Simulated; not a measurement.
# From J_ij to an ordering temperature, by hand: BaMgMnO3

Given the computed couplings of BaMgMnO3, work out by hand what they imply, and check the program's own numbers.

Method: LDA with U = 3.2 eV on Mn d; plane-wave spin-polarised DFT, collinear, default PAW files, exchange couplings from one run's states.

In doubt: couplings from runs with rigid moments are approximate, which bears on exchange couplings and what follows from them.

## (1) Set-up

The structure is monoclinic, space group Cm (No. 8). The conventional cell has a = 11.529 Å, b = 4.309 Å, c = 3.654 Å, α = 90.00°, β = 108.03°, γ = 90.00°. Nearest to Ba lie 8 O at 2.82 to 3.11 Å. Mg has 5 O at 2.04 to 2.16 Å nearest. Mn has 5 O at 2.11 to 2.18 Å nearest. Nearest to O lie 1 Mg at 2.04 Å and 1 Mn at 2.11 Å and 4 Ba at 2.82 to 2.83 Å. Nearest to O lie 2 Mg at 2.16 Å and 2 Mn at 2.17 to 2.18 Å and 2 Ba at 2.84 to 2.86 Å. Nearest to O lie 2 Mg at 2.07 to 2.08 Å and 2 Mn at 2.18 Å and 2 Ba at 3.04 to 3.11 Å. Farther neighbours and most contacts between anions are not listed.

Coordinates:

```cif
data_structure
_symmetry_space_group_name_H-M 'Cm'
_symmetry_Int_Tables_number 8
_cell_length_a 11.5293
_cell_length_b 4.3086
_cell_length_c 3.6540
_cell_angle_alpha 90.000
_cell_angle_beta 108.032
_cell_angle_gamma 90.000
_cell_volume 172.60
loop_
_atom_site_label
_atom_site_type_symbol
_atom_site_symmetry_multiplicity
_atom_site_Wyckoff_symbol
_atom_site_fract_x
_atom_site_fract_y
_atom_site_fract_z
_atom_site_occupancy
Ba1 Ba 2 a 0.65758 0.50000 0.36298 1
Mg1 Mg 2 a 0.97292 0.50000 0.68683 1
Mn1 Mn 2 a 0.85093 0.00000 0.06536 1
O1 O 2 a 0.65871 0.00000 0.86217 1
O2 O 2 a 0.95851 0.00000 0.67279 1
O3 O 2 a 0.88283 0.50000 0.09987 1
```

## (2) Given

File input.yaml:

```yaml
crystal:
  lattice:
    - [5.7646613541, -2.154297386, 0.0]
    - [11.5293227082, 4.308594772, 0.0]
    - [4.6335385981, 2.154297386, 3.4745378567]
  atoms:
    - { symbol: Ba, position: [0.84242191, 0.102699905, 0.6370221] }
    - { symbol: Ba, position: [0.84242191, 0.602699905, 0.6370221] }
    - { symbol: Mg, position: [0.52708393, 0.106958905, 0.31316612] }
    - { symbol: Mg, position: [0.52708393, 0.606958905, 0.31316612] }
    - { symbol: Mn, position: [0.14907371, 0.60721549, 0.93464273], spin: 4.0 }
    - { symbol: Mn, position: [0.14907371, 0.10721549, 0.93464273], spin: -4.0 }
    - { symbol: O, position: [0.34128588, 0.1017277, 0.13783048] }
    - { symbol: O, position: [0.34128588, 0.6017277, 0.13783048] }
    - { symbol: O, position: [0.04148927, 0.857138205, 0.32721286] }
    - { symbol: O, position: [0.04148927, 0.357138205, 0.32721286] }
    - { symbol: O, position: [0.61716836, 0.85852133, 0.9001257] }
    - { symbol: O, position: [0.61716836, 0.35852133, 0.9001257] }
magnetization:
  spin_polarized: true
kpoints:
  mp_grid: { grid: [6, 4, 7] }
  band_path:
    path:
      - [0.0, 0.0, 0.0]
      - [0.0, 0.5, 0.0]
      - [-0.5, -1.0, -0.5]
      - [0.0, 0.0, 0.0]
      - [0.0, 0.5, 0.5]
      - [-0.5, 0.0, 0.0]
      - [0.0, 0.0, 0.0]
    npoints: 11
hamiltonian:
  xc: lda
  hubbard:
    sites: [{ species: Mn, l: d, u_eff: 3.2, starting_ns: occupation_matrices }]
    projectors: ortho-atomic
scf:
  occupations: { method: fermi_dirac, width: 0.05 }
  lower_state_search: "off"
output:
  write_bands: true
  eigenstates:
    nscf_kmesh: { grid: [6, 4, 7] }
    top_band: c106
    exchange_couplings: { magnetic: [{ species: Mn }], moments: constrained }
checkpoint:
  read: ground.run
```

Command:

```
dft run input.yaml --threads 4 --pin off --max-ram 8192MiB --backend cpu --events-out ev --progress --plain --runs-dir out
```

Numbers of over 12 decimals in the logs are rounded to 6 here.

Log:

```text
[...]
k-point 1 ↑: bands = [... 49 lower, 8.0633, 8.1748, 8.2797, 9.1602, 11.5151, 12.0479, 12.9417, 13.0021, ... 12 higher]
  k-point 2 ↑: bands = [... 49 lower, 7.8807, 8.0869, 8.2936, 8.9895, 12.4059, 12.6491, 12.9895, 13.1098, ... 12 higher]
  k-point 85 ↓: bands = [... 49 lower, 7.9115, 8.0578, 8.1934, 9.2021, 12.3657, 12.4136, 12.7901, 13.1048, ... 12 higher]
Occupation matrices written to <dir>
[key lines of the parts left out:]
SCF converged after 13 iterations
Magnetization: 0.0000 μB (53.0000 up, 53.0000 down)
Free energy (F): -26385.654937 eV
Fermi energy:    10.175087 eV
```

Elapsed: 17 min, on 4 threads of Arm Neoverse V2, shared host; peak memory 3.7 GiB; 68 min of CPU time.

This run about the antiferromagnetic state, at constrained moments, gave the couplings below. The convention is E = −Σ J_ij e_i·e_j over ordered pairs of unit vectors, so every pair counts twice and J > 0 favours parallel moments. The Mn atoms that carry the moments see the same couplings, so one of them stands for all; s is +1 for neighbours whose moment is parallel in this state and −1 for opposed ones.

| distance (Å) | neighbours z | s | J (meV) |
| --- | --- | --- | --- |
| 3.65 | 2 | -1 | -8.31 |
| 4.31 | 2 | -1 | -4.97 |

Shells beyond 4.31 Å are left out: from this cut on the running sum stays, over the next shells, within 2.5 % of the sum out to 11.6 Å, so closeness to the program's value is partly built in; the exercise shows the formula.

## (3) The molecular field

In mean field each spin sees h = 2 J₀ m along its own direction, with J₀ = Σ z s J (the 2 comes from counting each pair twice). For classical unit spins m = coth x − 1/x with x = h/k_BT, which is x/3 for small x, so order sets in at k_BT = 2 J₀/3.

| distance (Å) | z × s × J | term (meV) | running J₀ (meV) | 2 J₀/3k_B (K) |
| --- | --- | --- | --- | --- |
| 3.65 | 2 × (-1) × (-8.31) | 16.6 | 16.6 | 129 |
| 4.31 | 2 × (-1) × (-4.97) | 9.94 | 26.6 | 205 |

With k_B = 0.08617 meV/K: T = 2 × 26.56 / (3 × 0.08617) = 205 K. The program, summing all shells, gives 201 K.

## (4) Energies of other orders

The energy of a collinear order is −Σ z s J a spin, with the signs s of that order. Summed by program over every pair out to 11.6 Å, against the free energies of self-consistent runs at a smearing of 0.05 eV (meV a magnetic atom, above «antiferro q=(0,1/2,1/2) +−»; q in fractions of the reciprocal vectors of the smallest cell):

| typed order | from the couplings | self-consistent | largest moment (μB) |
| --- | --- | --- | --- |
| antiferro q=(0,1/2,0) +− | 32.0 | 33.3 | 4.03 |
| antiferro q=(1/2,1/2,0) +− | 52.5 | 54.4 | 4.05 |
| ferro + | 53.8 | 55.8 | 4.05 |

## (5) Results

```
J₀ from the table                     : 26.6 meV
mean-field temperature by hand        : 205 K
mean-field temperature of the program : 201 K
```

In words: The table gives J₀ = 26.6 meV and a mean-field temperature of 205 K, 2.0 % from the program's value. Summed by distance, the neighbours at 3.65 Å support the order most, with 16.6 meV. The couplings miss the energies of the other orders by up to 4 %; leaving out the last 1 Å of pairs moves the sums by under 0.01 meV. Couplings as large as those listed do not join the spins in all three directions, so the real order hangs on weaker ones, and an isotropic model of layers or chains alone would not order above 0 K. Fluctuations lower the estimate: 58.4 K by Tyablikov, against 201 K in mean field.

Caveats: In sibling runs with other settings (the kind of rotation and the Hubbard U; 4 of 4 at rigid moments) the mean-field temperature, where this order stays the lowest by its couplings, runs from 232 to 340 K; it is not, or not firmly, in 1 (U = 0). This exercise is set only for crystals whose listed pairs give the program's mean-field value within 4 %, so that agreement is no test of the method. Temperatures are for classical spins of fixed length. The cell is a computed entry of a database, at its computed volume; whether it is the phase that this substance takes at low temperature was not checked, so the results belong to this structure alone. Left out of this account: 3 Monte Carlo runs that failed a check (kept pairs that miss the full mean field or do not join the spins in all directions, a cold end out of equilibrium, or a doubtful anisotropy). The program's own search for lower states was off in the run that this rests on.

[Logs and program files are shortened in this print: banners, set-up blocks, solver, clock and traceback lines can be left out without a mark of their own.]

[Logs are printed without paths, hosts, clocks, repeated set-up lines and the standing remarks that a program may print on its own settings, such as how far it seeks lower states.]

[Hosts, paths, dates, database ids (printed as entryN), source tags and the programs' standing remarks are cut or masked in the printed files.]

[Where a cell is said to come from a database of computed structures, the database is the Materials Project.]
